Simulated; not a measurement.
# TiSe2: which magnetic order is lowest

Wanted: the moments of TiSe2 and the energy of each order that was tried.

Calculated with an electronic-structure code; PBE with U = 3 eV on Ti d; plane-wave spin-polarised DFT, collinear, PAW, self-consistent single point; PAW set soft_1.

Report form: the programs' logs are mostly left out.

### 1. Set-up

The structure is trigonal, space group P-3m1 (No. 164). Conventional cell: a = 3.536 Å, b = 3.536 Å, c = 6.004 Å, α = 90.00°, β = 90.00°, γ = 120.00°. Ti has 6 Se at 2.55 Å nearest. Nearest to Se lie 3 Ti at 2.55 Å. Farther neighbours and most contacts between anions are not listed.

As a file:

```cif
data_structure
_symmetry_space_group_name_H-M 'P-3m1'
_symmetry_Int_Tables_number 164
_cell_length_a 3.5360
_cell_length_b 3.5360
_cell_length_c 6.0040
_cell_angle_alpha 90.000
_cell_angle_beta 90.000
_cell_angle_gamma 120.000
_cell_volume 65.01
loop_
_atom_site_label
_atom_site_type_symbol
_atom_site_symmetry_multiplicity
_atom_site_Wyckoff_symbol
_atom_site_fract_x
_atom_site_fract_y
_atom_site_fract_z
_atom_site_occupancy
Ti1 Ti 1 a 0.00000 0.00000 0.00000 1
Se1 Se 2 d 0.33333 0.66667 0.25520 1
```

### 2. Order 1, typed as ferro +

The first start has every moment pointing the same way.

The input, input.yaml:

```yaml
crystal:
  lattice:
    - [3.536, 0.0, 0.0]
    - [-1.768, 3.0622658278, 0.0]
    - [0.0, 0.0, 6.004]
  atoms:
    - { symbol: Ti, position: [0.0, 0.0, 0.0], spin: 1.0 }
    - { symbol: Se, position: [0.3333333333, 0.6666666667, 0.2552] }
    - { symbol: Se, position: [0.6666666667, 0.3333333333, 0.7448] }
magnetization:
  spin_polarized: true
kpoints:
  mp_grid: { grid: [8, 8, 4] }
hamiltonian:
  xc: pbe
  hubbard:
    sites: [{ species: Ti, l: d, u_eff: 3.0 }]
    projectors: ortho-atomic
  pseudopotentials: { kind: paw, paw: { folder: soft_1 } }
scf:
  occupations: { method: fermi_dirac, width: 0.05 }
checkpoint:
  write: ground.run
  compress: false
  write_wavefunctions: false
  write_every: 100000
```

Command:

```bash
$ dft run input.yaml --threads 4 --pin off --max-ram 8192MiB --backend cpu --events-out ev --progress --plain --runs-dir out
```

The job ended after 2.9 s (4 threads of Arm Neoverse V2, shared host; peak memory 0.42 GiB; 11 s of CPU time).

The site moment vanishes on all atoms.

The run ends non-magnetic by the rule used here (no moment over 0.15 μB; the largest is 0.000).

### 3. Order 2, typed as antiferro q=(0,0,1/2) +−

Wavevectors q are in fractions of the reciprocal vectors of the first cell as typed.

Opposed moments come next; the k mesh has the same density, so that energies compare.

The cell is doubled to 6 atoms to hold this order.

input.yaml, the sections that differ from step 2:

```yaml
crystal:
  lattice:
    - [3.536, 0.0, 0.0]
    - [-1.768, 3.0622658278, 0.0]
    - [0.0, 0.0, 12.008]
  atoms:
    - { symbol: Ti, position: [0.0, 0.0, 0.0], spin: 1.0 }
    - { symbol: Ti, position: [0.0, 0.0, 0.5], spin: -1.0 }
    - { symbol: Se, position: [0.3333333333, 0.6666666667, 0.1276] }
    - { symbol: Se, position: [0.3333333333, 0.6666666667, 0.6276] }
    - { symbol: Se, position: [0.6666666667, 0.3333333333, 0.3724] }
    - { symbol: Se, position: [0.6666666667, 0.3333333333, 0.8724] }
kpoints:
  mp_grid: { grid: [8, 8, 2] }
output:
  write_density: true
  write_potential: true
  elf: true
  volumetric_format: npy
# magnetization, hamiltonian, scf, checkpoint: as in step 2
```

It took 17 s on 4 threads; peak memory 0.74 GiB.

The site moment vanishes on all atoms.

The run ends non-magnetic by the rule used here (no moment over 0.15 μB; the largest is 0.000).

### 4. Start 3: antiferro q=(0,1/2,0) +−

The density is converged from the given moments; the state reached depends on that start.

This order needs a doubled cell of 6 atoms.

This run holds the same structure in another cell (b 3.536 → 7.072 Å, c 12.008 → 6.004 Å).

input.yaml, the sections that differ from step 3:

```yaml
crystal:
  lattice:
    - [3.536, 0.0, 0.0]
    - [-3.536, 6.1245316556, 0.0]
    - [0.0, 0.0, 6.004]
  atoms:
    - { symbol: Ti, position: [0.0, 0.0, 0.0], spin: 1.0 }
    - { symbol: Ti, position: [0.0, 0.5, 0.0], spin: -1.0 }
    - { symbol: Se, position: [0.3333333333, 0.3333333334, 0.2552] }
    - { symbol: Se, position: [0.3333333333, 0.8333333333, 0.2552] }
    - { symbol: Se, position: [0.6666666667, 0.1666666666, 0.7448] }
    - { symbol: Se, position: [0.6666666667, 0.6666666666, 0.7448] }
kpoints:
  mp_grid: { grid: [8, 4, 4] }
# magnetization, hamiltonian, scf, checkpoint: as in step 3
# output: removed
```

Wall time 41 s (4 threads); peak memory 1.1 GiB.

The site moment vanishes on all atoms.

The run ends non-magnetic by the rule used here (no moment over 0.15 μB; the largest is 0.000).

### 5. Results

| Item | Value |
| --- | --- |
| lowest state found | non-magnetic |
| starts that kept a moment | 0 of 3 |

**Reading.** None of the 3 starts keeps a moment, so these runs find no magnetism at this level; orders in larger cells may still exist. The runs' energies spread over 0.0015 meV an atom.

To bear in mind: Only free energies at a smearing of 0.05 eV are compared; with states at the Fermi level the differences shift at zero width. Only 1 distinct end states were reached, which is no proof of the ground state: further patterns and wavevectors are not in the ranking. The cell is a database entry; whether it is the phase that this substance takes at low temperature was not checked, so the results belong to this structure alone. This state has no gap, for one spin at least. Whether the real crystal is a metal was not checked: correlation or a distortion that this level or cell lacks can open a gap in such compounds, and a U can create order in a metal.

[Logs and program files are shortened in this print: banners, set-up blocks, solver, clock and traceback lines can be left out without a mark of their own.]

[Logs are printed without paths, hosts, clocks, repeated set-up lines and the standing remarks that a program may print on its own settings, such as how far it seeks lower states.]

[Hosts, paths, dates, database ids (printed as entryN), source tags and the programs' standing remarks are cut or masked in the printed files.]

[Where a cell is said to come from a database of computed structures, the database is the Materials Project.]
